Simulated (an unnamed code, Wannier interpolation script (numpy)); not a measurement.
# Strain and the Hall conductivities of Cd, part 2 of 2

Aim: follow the Hall conductivities of Cd as the cell is strained.

unnamed code; LDA, plane waves, spinors with spin–orbit coupling; Wannier interpolation.

So far. Step 6 (Wannier functions): The run wrote the overlaps, projections and energies for the next step. Step 8 (SCF on spinors, the unnamed code): The run, held to time reversal, converged; its Fermi energy lies at 14.87 eV on this program's zero.

**9. The Wannier set**

Level of this step: LDA plane-wave DFT on spinors with spin-orbit coupling, PAW potentials; Wannier functions (unnamed code).

The Wannier step is made anew for this run.

Trial orbitals: Cd 5s, Cd 5p and Cd 4d (36 spinor functions). The windows are counted from the Fermi energy of the run before: outer to 32.8 eV above it, frozen to 3.0 eV.

Input file input.yaml:

```yaml
crystal:
  lattice:
    - [2.94877835, 0.0, 0.0]
    - [-1.47438917, 2.55371696, 0.0]
    - [0.0, 0.0, 5.56090218]
  atoms:
    - { symbol: Cd, position: [0.3333333333, 0.6666666667, 0.25] }
    - { symbol: Cd, position: [0.6666666667, 0.3333333333, 0.75] }
kpoints:
  mp_grid: { grid: [8, 8, 4] }
scf:
  occupations: { method: fermi_dirac, width: 0.05 }
  n_extra_bands: 14
  max_iter: 120
hamiltonian:
  xc: lda
magnetization:
  noncollinear: true
  spin_orbit: true
checkpoint:
  read: ck
output:
  wannier:
    kmesh: [5, 5, 3]
    projections:
      - { species: Cd, l: s, shell: 5 }
      - { species: Cd, l: p, shell: 5 }
      - { species: Cd, l: d, shell: 4 }
    seedname: w
    disentanglement: { window: [4.58, 47.62], frozen_window: [4.58, 17.87] }
```

Run with:

```
> dft run input.yaml --threads 2 --pin off --max-ram 5120MiB --backend cpu --events-out ev --progress --plain --runs-dir out
```

Numbers of over 12 decimals in the logs are rounded to 6 here.

The log of the run:

```text
[...]
Crystal: 2 atoms, lattice volume = 41.876 Å³
Basis set: ecut = 420 eV, 811 PW (Γ)
Bands: 54, of which v1, the nominal top of the filled ones, is band 40 counted from 1 (39 counted from 0)
Symmetry: 24 space group operations + 24 with time reversal
[...]
k-points: 30 of 256
Projection manifold: j_resolved (fully-relativistic pseudo-atomic orbitals)
[...]
k-point 0: bands = [... 36 lower, 6.6757, 6.6757, 11.7017, 11.7017, 11.8333, 11.8333, 25.3020, 25.3020, ... 10 higher]
  k-point 1: bands = [... 36 lower, 6.6419, 6.6419, 9.2053, 9.2053, 14.9462, 14.9462, 22.5952, 22.5952, ... 10 higher]
  k-point 2: bands = [... 36 lower, 7.3350, 7.3350, 7.3350, 7.3350, 18.6342, 18.6342, 18.6342, 18.6342, ... 10 higher]
  k-point 29: bands = [... 36 lower, 14.9779, 14.9779, 15.0335, 15.0335, 15.7814, 15.7814, 15.8313, 15.8313, ... 10 higher]
[key lines of the parts left out:]
SCF converged after 3 iterations
Magnetization: |M| = 0.0000 μB,  M = (+0.0000, +0.0000, +0.0000) μB
Free energy (F): -16240.943194 eV
Fermi energy:    14.866110 eV
```

Elapsed: 37 s, on 2 threads of Arm Neoverse V1, shared host; peak memory 0.75 GiB.

The run wrote the overlaps, projections and energies for the next step.

**10. Berry-phase sums**

The script again builds its own model from the overlaps and sums it.

Input file berry.in:

```
seed = w
model = projections
fermi_energy = 14.86611
temperature = 300
threads = 2
electrons = 24
meshes = 20 20 12  45 45 27  65 65 39
reduce_mesh = true
outer_window = 4.58 45.03
frozen_window = 4.58 17.87
subspace_iterations = 15
spread_steps = 150
start = atomic
l_leaves_out = 3 4  # p shells of the metals
broadening = 0.2
bands_file = bands.tsv
path = 0 0 0  0.5 7e-10 0  0.33333333 0.33333333 0  0 0 0  0 0 0.5  0.5 7e-10 0.5
check_window = 1.5
```

Run with:

```
> python berry.py berry.in
```

The log of the run:

```text
Wannier interpolation of Berry-phase quantities

 bands 92, functions 36, k-points 75 (5 5 3), neighbours 8
 states in the outer window: 64 to 74; frozen: 24 to 28
 subspace: Omega_I = 26.8097 A^2 after 15 iterations; least singular value of the projections 1.49e-01; spread descent 150 steps; share on the trial orbitals 0.9932
 total spread 34.5971 A^2
   n      centre (A)                     spread (A^2)
   1   -0.2342    2.1021    1.8385     1.1585
   2   -0.2282    2.1038    1.8403     1.1606
   3    1.7112    0.4527    4.6181     1.1591
   4    1.7054    0.4507    4.6199     1.1596
   5   -0.0969    2.1498    0.8997     1.1813
   6   -0.0983    2.1484    0.9001     1.1809
[...]
sums are averaged over 48 operations of the point group (24 with time reversal)
 Fermi level of the model for 24 electrons at 300 K: 14.8618 eV (-4 meV from the typed one)

 bands on the path within 1.5 eV of the Fermi level: miss against the run's own, r.m.s. 132.1 meV, largest 405 meV (224 levels)
 model ready after 26 s

 anomalous Hall conductivity at the Fermi level (S/cm)
   mesh            T = 0: yz          zx          xy    |  T: yz          zx          xy       seconds   points summed
   20   20   12          0.0         0.0         0.0  |         0.0         0.0         0.0       7.4      4800
   45   45   27          0.0         0.0         0.0  |         0.0         0.0         0.0       6.8      4500
   65   65   39          0.0         0.0         0.0  |         0.0         0.0         0.0      16.3     11025
 mesh 20 20 12: spin Hall z:xy x:yz y:zx     -97.1      -8.2     -21.1; orbital     265.5    -124.2      26.0; Nernst   0.000   0.000   0.000
 mesh 45 45 27: spin Hall z:xy x:yz y:zx     -91.8      -2.9      -9.5; orbital     272.3    -127.2      -8.0; Nernst   0.000   0.000   0.000
 mesh 65 65 39: spin Hall z:xy x:yz y:zx     -71.7      -6.3     -11.5; orbital     302.5    -125.5      20.6; Nernst   0.000   0.000   0.000
 largest part removed by the averaging on the shifted mesh 20 20 12 (noise of model and mesh): ahc 3, shc 21, ohc 45

 at the Fermi level, T = 300 K: states below 24.002, density of states 0.428 /eV a cell
[...]
plasma energies xx yy zz (eV):    8.097    8.097    8.705
[...]
spin Hall conductivity ((hbar/e) S/cm); rows current, columns field
   x         0.0        0.0        0.0
             0.0        0.0       -6.3
             0.0       11.5        0.0
   y         0.0        0.0        6.3
             0.0        0.0        0.0
           -11.5        0.0        0.0
   z         0.0      -71.7        0.0
            71.7        0.0        0.0
             0.0        0.0        0.0
 orbital (atom-centred) Hall conductivity ((hbar/e) S/cm); rows current, columns field
   x         0.0        0.0        0.0
             0.0        0.0     -125.5
             0.0      -20.6        0.0
   y         0.0        0.0      125.5
             0.0        0.0        0.0
            20.6        0.0        0.0
   z         0.0      302.5        0.0
          -302.5        0.0        0.0
             0.0        0.0        0.0
[...]
done after 57 s
```

It took 57 s on 2 threads; peak memory 0.43 GiB.

The model misses the run's bands near the Fermi energy by more than 50 meV r.m.s. or 400 meV, so its sums are not taken as properties.

This step gave:

```
least singular value of the projections            : 0.1494
miss along the path near the Fermi energy, r.m.s.  : 0.1321 eV
miss along the path near the Fermi energy, largest : 0.4050 eV
```

**11. Outcome**

```yaml
comparison: none obtained
```

In words: Fewer than two runs gave values that stand (unstrained: the model missed its limits, axial strain +0.040: the model missed its limits and volume strain -0.030: the model missed its limits), so the series gives no comparison.

[Logs and program files are shortened in this print: banners, set-up blocks, solver, clock and traceback lines can be left out without a mark of their own.]

[Logs are printed without paths, hosts, clocks, repeated set-up lines and the standing remarks that a program may print on its own settings, such as how far it seeks lower states.]

[Hosts, paths, dates, database ids (printed as entryN), source tags and the programs' standing remarks are cut or masked in the printed files.]

[Where a cell is said to come from a database of computed structures, the database is the Materials Project.]

[Lattice constants of own cells that a recipe calls measured were typed without a cited source.]
